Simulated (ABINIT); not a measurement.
MgS (F-43m), treated twice.

Symmetry: F-43m, No. 216, cubic system. The conventional cell has a = 5.666 Å, b = 5.666 Å, c = 5.666 Å, α = 90.00°, β = 90.00°, γ = 90.00°. Mg has 4 S at 2.45 Å nearest. Nearest to S lie 4 Mg at 2.45 Å. Farther neighbours and most contacts between anions are not listed.

```cif
data_structure
_symmetry_space_group_name_H-M 'P 1'
_symmetry_Int_Tables_number 1
_cell_length_a 4.0066
_cell_length_b 4.0066
_cell_length_c 4.0066
_cell_angle_alpha 60.000
_cell_angle_beta 60.000
_cell_angle_gamma 60.000
_cell_volume 45.48
loop_
_atom_site_label
_atom_site_type_symbol
_atom_site_fract_x
_atom_site_fract_y
_atom_site_fract_z
_atom_site_occupancy
Mg1 Mg 0.00000 0.00000 0.00000 1
S2 S 0.75000 0.75000 0.75000 1
```

The cell and positions are those that the Materials Project relaxed with its own functionals (PBE, PBE+U or r2SCAN), kept fixed. This is not the form that MgS usually takes at ambient conditions.

The first (ABINIT, G0W0 on LDA, norm-conserving files, 4×4×4 mesh, 38 bands, screening to 106.1 eV, Godby-Needs plasmon pole) moved the gap on the mesh from 3.17 eV to 4.92 eV.

Q: What gap does the second give (ABINIT, evGW0 on LDA, norm-conserving files, 4×4×4 mesh, 38 bands, screening to 106.1 eV, Godby-Needs plasmon pole, carried to self-consistency)?

5.20 eV, that is +0.28 eV from the first. Updating the levels in G widens the gap a little.

The 4×4×4 mesh is coarse for this cell, which bears on the long-range parts of exchange and screening.

Wall times in the study that this comes from, which may hold more runs than are used here (ABINIT, LDA, MgS, 2 atoms, cutoff 38 Ha), all on 4 MPI ranks of Arm Neoverse N1, shared host:

| run | k-mesh | bands | screening cutoff | frequencies | runs | wall time |
| --- | --- | --- | --- | --- | --- | --- |
| SCF | 6×6×6 | – | – | – | 1 | 14 s |
| states at fixed density | 4×4×4 | 42 | – | – | 1 | 12 s |
| screening | 4×4×4 | 38 | 3.9 Ha | plasmon pole | 1 | 12 s |
| G0W0 self-energy | 4×4×4 | 38 | 3.9 Ha | plasmon pole | 1 | 4.2 s |
| evGW0 self-energy, one cycle | 4×4×4 | 38 | 3.9 Ha | plasmon pole | 4 | 61 s each |

Each time is that of one step. Some steps read the files of earlier runs, which need not all be listed here.

[Paths, hosts, dates, memory and timing lines, banners, echoed tables and standing remarks are left out of the program output.]

[Logs are printed without paths, hosts, clocks, repeated set-up lines and the standing remarks that a program may print on its own settings, such as how far it seeks lower states.]

[Runs of the session that timed out or met a known fault of the program may be left out.]

[Hosts, paths, dates, database ids (printed as entryN), source tags and the programs' standing remarks are cut or masked in the printed files.]

[G0W0 gaps are taken among the corrected bands and points alone; a level outside them can change the order at an edge.]

[Where the unnamed code stands beside ABINIT at settings called matched, ABINIT's density can come from a denser mesh and the files from another edition; pairs whose starting gaps differed by over 0.03 eV were left out, so agreement reads better than it is.]
